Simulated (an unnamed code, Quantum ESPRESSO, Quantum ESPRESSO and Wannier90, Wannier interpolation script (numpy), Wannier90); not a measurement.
## HfC: intrinsic spin Hall effect

Wanted: a Wannier model of HfC with spin–orbit coupling and its spin Hall conductivity.

Calculated with Quantum ESPRESSO and Wannier90; PBE, plane waves, spinors with spin–orbit coupling; Wannier interpolation.

The database entry behind the starting cell differs from later determinations by our own check (about 0.2 % long), so it need not match the best structure at ambient conditions.

### Step 1. The starting structure

Symmetry: Fm-3m, No. 225, cubic system. Conventional cell: a = 4.650 Å, b = 4.650 Å, c = 4.650 Å, α = 90.00°, β = 90.00°, γ = 90.00°. Hf has 6 C at 2.33 Å nearest. Nearest to C lie 6 Hf at 2.33 Å. Farther neighbours are not listed.

The cell is taken from the Crystallography Open Database. 

### Step 2. The state with spin–orbit coupling

Without spin–orbit coupling the spin Hall conductivity of a non-magnetic crystal vanishes, so the run uses two-component states. It also sets the energy scale for the windows of the Wannier step.

File scf.in:

```
&control
  calculation = 'scf', prefix = 'w', outdir = './tmp', pseudo_dir = './pseudo'
/
&system
  ibrav = 0, nat = 2, ntyp = 2
  ecutwfc = 70
  occupations = 'smearing', smearing = 'fd', degauss = 0.003675
  nbnd = 37
  noncolin = .true., lspinorb = .true.
/
&electrons
  conv_thr = 1e-09, mixing_beta = 0.4, mixing_mode = 'plain', electron_maxstep = 100
/
CELL_PARAMETERS angstrom
 0.00000000 2.32500000 2.32500000
 2.32500000 0.00000000 2.32500000
 2.32500000 2.32500000 0.00000000
ATOMIC_SPECIES
 Hf 1.0 Hf.upf
 C 1.0 C.upf
ATOMIC_POSITIONS crystal
 Hf 0.50000000 0.50000000 0.50000000
 C 0.00000000 0.00000000 0.00000000
K_POINTS automatic
 8 8 8 0 0 0
```

Run with:

```console
$ OMP_NUM_THREADS=1 mpirun -n 2 pw.x -nk 2 -in scf.in > scf.out
```

What it wrote:

```text
[excerpt: banner, timings and solver notes left out]
Program PWSCF v.7.5 starts
     bravais-lattice index     =            0
     lattice parameter (alat)  =       6.2135  a.u.
     unit-cell volume          =     169.6272 (a.u.)^3
     number of atoms/cell      =            2
     number of atomic types    =            2
     number of electrons       =        16.00
     number of Kohn-Sham states=           37
     kinetic-energy cutoff     =      70.0000  Ry
     charge density cutoff     =     280.0000  Ry
     scf convergence threshold =      1.0E-09
     mixing beta               =       0.4000
     number of iterations used =            8  plain     mixing
     Exchange-correlation= PBE
                           (   1   4   3   4   0   0   0)
     Non magnetic calculation with spin-orbit
     celldm(1)=   6.213507  celldm(2)=   0.000000  celldm(3)=   0.000000
     celldm(4)=   0.000000  celldm(5)=   0.000000  celldm(6)=   0.000000
     crystal axes: (cart. coord. in units of alat)
               a(1) = (   0.000000   0.707107   0.707107 )
               a(2) = (   0.707107   0.000000   0.707107 )
               a(3) = (   0.707107   0.707107   0.000000 )
     reciprocal axes: (cart. coord. in units 2 pi/alat)
               b(1) = ( -0.707107  0.707107  0.707107 )
               b(2) = (  0.707107 -0.707107  0.707107 )
               b(3) = (  0.707107  0.707107 -0.707107 )
     PseudoPot. # 1 for Hf read from file:
     ./pseudo/Hf.upf
     Pseudo is Norm-conserving + core correction, Zval = 12.0
     Generated using ONCVPSP code by D. R. Hamann
     PseudoPot. # 2 for C  read from file:
     ./pseudo/C.upf
     Pseudo is Norm-conserving + core correction, Zval =  4.0
     Generated using ONCVPSP code by D. R. Hamann
     atomic species   valence    mass     pseudopotential
     Hf               12.00     1.00000     Hf( 1.00)
     C                 4.00     1.00000     C ( 1.00)
     48 Sym. Ops., with inversion, found
   Cartesian axes
     site n.     atom                  positions (alat units)
         1        Hf     tau(   1) = (   0.7071068   0.7071068   0.7071068  )
         2        C      tau(   2) = (   0.0000000   0.0000000   0.0000000  )
     number of k points=    29  Fermi-Dirac smearing, width (Ry)=  0.0037
                       cart. coord. in units 2pi/alat
        k(    1) = (   0.0000000   0.0000000   0.0000000), wk =   0.0019531
        k(    2) = (   0.0883883   0.0883883  -0.0883883), wk =   0.0156250
[... cut ...]
     5.7436   5.7436  11.7056  11.7056  12.7084  12.7084  13.3566  13.3566
    17.8071  17.8071  20.3472  20.3472  21.9541  21.9541  23.1044  23.1044
    24.2021  24.2021  27.2669  27.2669  28.4790  28.4790  30.4485  30.4485
    32.3225  32.3225  36.4520  36.4520  36.7202
          k = 0.0000-0.3536 0.5303 (  1681 PWs)   bands (ev):
   -45.4411 -45.4411 -19.8783 -19.8783 -12.4081 -12.4081 -12.1692 -12.1692
     5.9657   5.9657  11.1499  11.1499  12.6663  12.6663  13.1159  13.1159
    19.1544  19.1544  19.3784  19.3784  21.6743  21.6743  22.8062  22.8062
    25.0651  25.0651  27.8711  27.8711  28.7150  28.7150  29.3879  29.3879
    32.4849  32.4849  35.7218  35.7218  37.2127
          k =-0.7071 0.1768-0.0000 (  1674 PWs)   bands (ev):
   -45.4371 -45.4371 -19.8921 -19.8921 -12.4325 -12.4325 -12.1957 -12.1957
     5.3265   5.3265  12.5499  12.5499  13.1899  13.1899  13.7315  13.7315
    16.6874  16.6874  21.2900  21.2900  21.8371  21.8371  22.2771  22.2771
    24.1433  24.1433  25.8591  25.8591  28.1628  28.1628  31.8707  31.8707
    33.4078  33.4078  35.9823  35.9823  36.6660
          k =-0.7071 0.3536 0.0000 (  1648 PWs)   bands (ev):
   -45.4371 -45.4371 -19.8922 -19.8922 -12.3899 -12.3899 -12.2485 -12.2485
     5.7323   5.7323  12.4186  12.4186  12.4198  12.4198  12.9765  12.9765
    19.0671  19.0671  19.1327  19.1327  22.1678  22.1678  22.5369  22.5369
    23.7750  23.7750  28.6168  28.6168  29.4419  29.4419  29.8354  29.8354
    31.9971  31.9971  36.2154  36.3071  36.3089
     the Fermi energy is    15.3638 ev
!    total energy              =    -125.25452439 Ry
     estimated scf accuracy    <          2.5E-10 Ry
     smearing contrib. (-TS)   =      -0.00014732 Ry
     internal energy E=F+TS    =    -125.25437707 Ry
     The total energy is F=E-TS. E is the sum of the following terms:
     one-electron contribution =     -10.09989269 Ry
     hartree contribution      =      13.18820886 Ry
     xc contribution           =     -32.95511095 Ry
     ewald contribution        =     -95.38758228 Ry
     convergence has been achieved in  10 iterations
     XML data file, charge density, pseudopotentials, collected wavefunctions
     Called by init_run:
     Called by electrons:
     Called by c_bands:
     Called by *egterg:
     Called by h_psi:
                                        0.00s GPU  (     651 calls)
     General routines
     Parallel routines
=------------------------------------------------------------------------------=
   JOB DONE.
=------------------------------------------------------------------------------=
=------------------------------------------------------------------------------=
   JOB DONE.
=------------------------------------------------------------------------------=
```

It took 32 s on 2 MPI ranks of Arm Neoverse V2, shared host.

Numbers from this step:

```
Fermi energy : 15.36 eV
```

The run, held to time reversal, converged; its Fermi energy lies at 15.36 eV on this program's zero.

### Step 3. Reference path

A path that lies mostly off the mesh serves as the test of the interpolation.

File bands.in:

```
&control
  calculation = 'bands', prefix = 'w', outdir = './tmp', pseudo_dir = './pseudo', verbosity = 'low'
/
&system
  ibrav = 0, nat = 2, ntyp = 2
  ecutwfc = 70
  occupations = 'smearing', smearing = 'fd', degauss = 0.003675
  nbnd = 37
  noncolin = .true., lspinorb = .true.
/
&electrons
  conv_thr = 1e-09, mixing_beta = 0.4, mixing_mode = 'plain', electron_maxstep = 100, diago_full_acc = .true.
/
CELL_PARAMETERS angstrom
 0.00000000 2.32500000 2.32500000
 2.32500000 0.00000000 2.32500000
 2.32500000 2.32500000 0.00000000
ATOMIC_SPECIES
 Hf 1.0 Hf.upf
 C 1.0 C.upf
ATOMIC_POSITIONS crystal
 Hf 0.50000000 0.50000000 0.50000000
 C 0.00000000 0.00000000 0.00000000
K_POINTS crystal_b
6
 0.00000000 0.00000000 0.00000000 10
 0.50000000 0.00000000 0.50000000 10
 0.62500000 0.25000000 0.62500000 10
 0.37500000 0.37500000 0.75000000 10
 0.00000000 0.00000000 0.00000000 10
 0.50000000 0.50000000 0.50000000 10
```

Run with:

```console
$ OMP_NUM_THREADS=1 mpirun -n 2 pw.x -nk 2 -in bands.in > bands.out
```

What it wrote:

```text
[excerpt: banner, timings and solver notes left out]
[banner, memory and clock lines left out]
     bravais-lattice index     =            0
     lattice parameter (alat)  =       6.2135  a.u.
     unit-cell volume          =     169.6272 (a.u.)^3
     number of atoms/cell      =            2
     number of atomic types    =            2
     number of electrons       =        16.00
     number of Kohn-Sham states=           37
     kinetic-energy cutoff     =      70.0000  Ry
     charge density cutoff     =     280.0000  Ry
     Exchange-correlation= PBE
[...]
29.9883  29.9883  37.5007  37.5007  38.4966
          k = 0.3536 0.3536 0.3536 (  1694 PWs)   bands (ev):
   -45.4508 -45.4508 -19.8471 -19.8471 -12.4679 -12.4679 -11.9490 -11.9490
     6.8554   6.8554   9.2764   9.2764  12.3773  12.3773  12.4620  12.4620
    20.7070  20.7070  20.7241  20.7241  21.3031  21.3031  21.9246  21.9246
    26.8383  26.8383  26.8518  26.8518  28.2871  28.2871  29.0116  29.0116
    30.0886  30.0886  38.1020  38.1020  38.6911
     XML data file, pseudopotentials, collected wavefunctions
                                        0.00s GPU  (    1072 calls)
                                        0.00s GPU  (    1072 calls)
```

The job ended after 40 s (2 MPI ranks).

### Step 4. Non-self-consistent run

This interface needs every point of a uniform mesh, without symmetry, and many empty states for the outer window.

File nscf.in:

```
&control
  calculation = 'nscf', prefix = 'w', outdir = './tmp', pseudo_dir = './pseudo', verbosity = 'low'
/
&system
  ibrav = 0, nat = 2, ntyp = 2
  ecutwfc = 70
  occupations = 'smearing', smearing = 'fd', degauss = 0.003675
  nbnd = 62
  noncolin = .true., lspinorb = .true.
  nosym = .true., noinv = .true.
/
&electrons
  conv_thr = 1e-09, mixing_beta = 0.4, mixing_mode = 'plain', electron_maxstep = 100, diago_full_acc = .true.
/
CELL_PARAMETERS angstrom
 0.00000000 2.32500000 2.32500000
 2.32500000 0.00000000 2.32500000
 2.32500000 2.32500000 0.00000000
ATOMIC_SPECIES
 Hf 1.0 Hf.upf
 C 1.0 C.upf
ATOMIC_POSITIONS crystal
 Hf 0.50000000 0.50000000 0.50000000
 C 0.00000000 0.00000000 0.00000000
K_POINTS crystal
125
 0.0000000000 0.0000000000 0.0000000000 0.00800000
 0.0000000000 0.0000000000 0.2000000000 0.00800000
 0.0000000000 0.0000000000 0.4000000000 0.00800000
 ... (the rest of the uniform mesh)
```

Run with:

```console
$ OMP_NUM_THREADS=1 mpirun -n 2 pw.x -nk 2 -in nscf.in > nscf.out
```

What it wrote:

```text
[excerpt: banner, timings and solver notes left out]
[banner, memory and clock lines left out]
     bravais-lattice index     =            0
     lattice parameter (alat)  =       6.2135  a.u.
     unit-cell volume          =     169.6272 (a.u.)^3
     number of atoms/cell      =            2
     number of atomic types    =            2
     number of electrons       =        16.00
     number of Kohn-Sham states=           62
     kinetic-energy cutoff     =      70.0000  Ry
     charge density cutoff     =     280.0000  Ry
[...]
Dense  grid:    13443 G-vectors     FFT dimensions: (  36,  36,  36)
     The potential is recalculated from file :
     ./tmp/w.save/charge-density
     Starting wfcs are   28 randomized atomic wfcs +   34 random wfcs
     Band Structure Calculation
     End of band structure calculation
     Number of k-points >= 100: set verbosity='high' to print the bands.
     the Fermi energy is    15.3539 ev
     (compare with:    15.3638 eV, computed in scf)
     XML data file, pseudopotentials, collected wavefunctions
                                        0.00s GPU  (    2706 calls)
                                        0.00s GPU  (    2706 calls)
```

Run time: 3.1 min. Hardware: 2 MPI ranks.

### Step 5. The interface to Wannier90

Overlaps between neighbouring points give spreads and the position operator; the spin matrices serve the spin current.

File pw2wan.in:

```
&inputpp
  outdir = './tmp', prefix = 'w', seedname = 'w'
  write_mmn = .true., write_amn = .true., write_spn = .true., spn_formatted = .true.
/
```

Run with:

```console
$ OMP_NUM_THREADS=1 mpirun -n 2 pw2wannier90.x -in pw2wan.in > pw2wannier90.out
```

What it wrote:

```text
[excerpt: banner, timings and solver notes left out]
[banner, memory and clock lines left out]
     Reading nscf_save data
     ./tmp/w.save/
     IMPORTANT: XC functional enforced from input :
     Exchange-correlation= PBE
                           (   1   4   3   4   0   0   0)
     Any further DFT definition will be discarded
     Please, verify this is what you really want
     Reading collected, re-writing distributed wavefunctions
      Spin CASE ( non-collinear )
  Wannier mode is: standalone
  -----------------
  *** Reading nnkp
  -----------------
[...]
0.707107    0.707107    0.707107  1  1  1    1.000000
[... cut ...]
  *** Compute  A projections
  Number of local k points =      125
  AMN calculated
  ---------------
  *** Compute  M
  ---------------
  Number of local k points =      125
  MMN calculated
  ------------------
  *** Compute  Spin
  ------------------
  Number of local k points =      125
  SPIN calculated
  *** Orbital terms are not computed
  *** SHC terms are not computed
  ----------------
  *** Write bands
  ----------------
  *** Plot info is not printed
  *** Parity info is not printed
  ------------
  *** Stop pp
  ------------
     Internal routines:
     Internal routines:
```

Run time: 42 s. Hardware: 2 MPI ranks.

### Step 6. Another try

This run tests a mistake that is easy to make.

File w.win:

```
num_wann = 24
num_bands = 54
exclude_bands = 1-8
dis_win_max = 55.65
dis_froz_max = 18.36
dis_num_iter = 100
dis_conv_tol = 1e-7
dis_mix_ratio = 0.8
num_iter = 0
conv_tol = 1e-6
conv_window = 4
num_print_cycles = 50
guiding_centres = true
spinors = true
spn_formatted = true
write_u_matrices = true
begin projections
f=0.500000,0.500000,0.500000:s;p;d
f=0.000000,0.000000,0.000000:s;p
end projections
begin unit_cell_cart
ang
 0.00000000 2.32500000 2.32500000
 2.32500000 0.00000000 2.32500000
 2.32500000 2.32500000 0.00000000
end unit_cell_cart
begin atoms_frac
Hf 0.50000000 0.50000000 0.50000000
C 0.00000000 0.00000000 0.00000000
end atoms_frac
mp_grid = 5 5 5
begin kpoints
 0.0000000000 0.0000000000 0.0000000000
 0.0000000000 0.0000000000 0.2000000000
 0.0000000000 0.0000000000 0.4000000000
 ... (the rest of the uniform mesh)
end kpoints
```

Run with:

```console
$ OMP_NUM_THREADS=1 wannier90.x w > wannier90_bad.out
```

What it wrote:

```text
[excerpt: banners, tables of k-points and intermediate centres left out]
                                    SYSTEM
                                    ------
                              Lattice Vectors (Ang)
                    a_1     0.000000   2.325000   2.325000
                    a_2     2.325000   0.000000   2.325000
                    a_3     2.325000   2.325000   0.000000
                   Unit Cell Volume:      25.13616  (Ang^3)
                        Reciprocal-Space Vectors (Ang^-1)
                    b_1    -1.351223   1.351223   1.351223
                    b_2     1.351223  -1.351223   1.351223
                    b_3     1.351223   1.351223  -1.351223
 *----------------------------------------------------------------------------*
 |   Site       Fractional Coordinate          Cartesian Coordinate (Ang)     |
 +----------------------------------------------------------------------------+
 | hf   1   0.50000   0.50000   0.50000   |    2.32500   2.32500   2.32500    |
 | c    1   0.00000   0.00000   0.00000   |    0.00000   0.00000   0.00000    |
 *----------------------------------------------------------------------------*
                                ------------
                                K-POINT GRID
[... cut ...]
 *----------------------------------------------------------------------------*
 *------------------------------- DISENTANGLE --------------------------------*
 |  Using band disentanglement                :                 T             |
 |  Total number of iterations                :               100             |
 |  Mixing ratio                              :             0.800             |
 |  Convergence tolerence                     :         1.000E-07             |
 |  Convergence window                        :                 3             |
 *----------------------------------------------------------------------------*
 *---------------------------------- K-MESH ----------------------------------*
 +----------------------------------------------------------------------------+
 |                    Distance to Nearest-Neighbour Shells                    |
 |                    ------------------------------------                    |
 |          Shell             Distance (Ang^-1)          Multiplicity         |
 |          -----             -----------------          ------------         |
 +----------------------------------------------------------------------------+
 | The b-vectors are chosen automatically                                     |
 | The following shells are used:                       1                     |
 +----------------------------------------------------------------------------+
 |                        Shell   # Nearest-Neighbours                        |
 |                        -----   --------------------                        |
 |                          1               8                                 |
 +----------------------------------------------------------------------------+
 | Completeness relation is fully satisfied [Eq. (B1), PRB 56, 12847 (1997)]  |
 +----------------------------------------------------------------------------+
 |                  b_k Vectors (Ang^-1) and Weights (Ang^2)                  |
 |                  ----------------------------------------                  |
 |            No.         b_k(x)      b_k(y)      b_k(z)        w_b           |
 |            ---        --------------------------------     --------        |
 +----------------------------------------------------------------------------+
 |                           b_k Directions (Ang^-1)                          |
 |                           -----------------------                          |
 |            No.           x           y           z                         |
 |            ---        --------------------------------                     |
 +----------------------------------------------------------------------------+
 Starting a new Wannier90 calculation ...
 Reading overlaps from w.mmn
 Reading projections from w.amn
 Exiting.......
 w.amn has too many projections to be used without selecting a subset
 (rank: 0)
```

The input was rejected at the start.

The program's message: “w.amn has too many projections to be used without selecting a subset”

The fault put into the input: num_wann against the projections.

The number of functions must equal the number of projections that were written, unless a subset of them is selected.

(Continued in part 2 of 3.)

[Logs and program files are shortened in this print: banners, set-up blocks, solver, clock and traceback lines can be left out without a mark of their own.]

[Logs are printed without paths, hosts, clocks, repeated set-up lines and the standing remarks that a program may print on its own settings, such as how far it seeks lower states.]

[Hosts, paths, dates, database ids (printed as entryN), source tags and the programs' standing remarks are cut or masked in the printed files.]

[Where a cell is said to come from a database of computed structures, the database is the Materials Project.]

[Lattice constants of own cells that a recipe calls measured were typed without a cited source.]
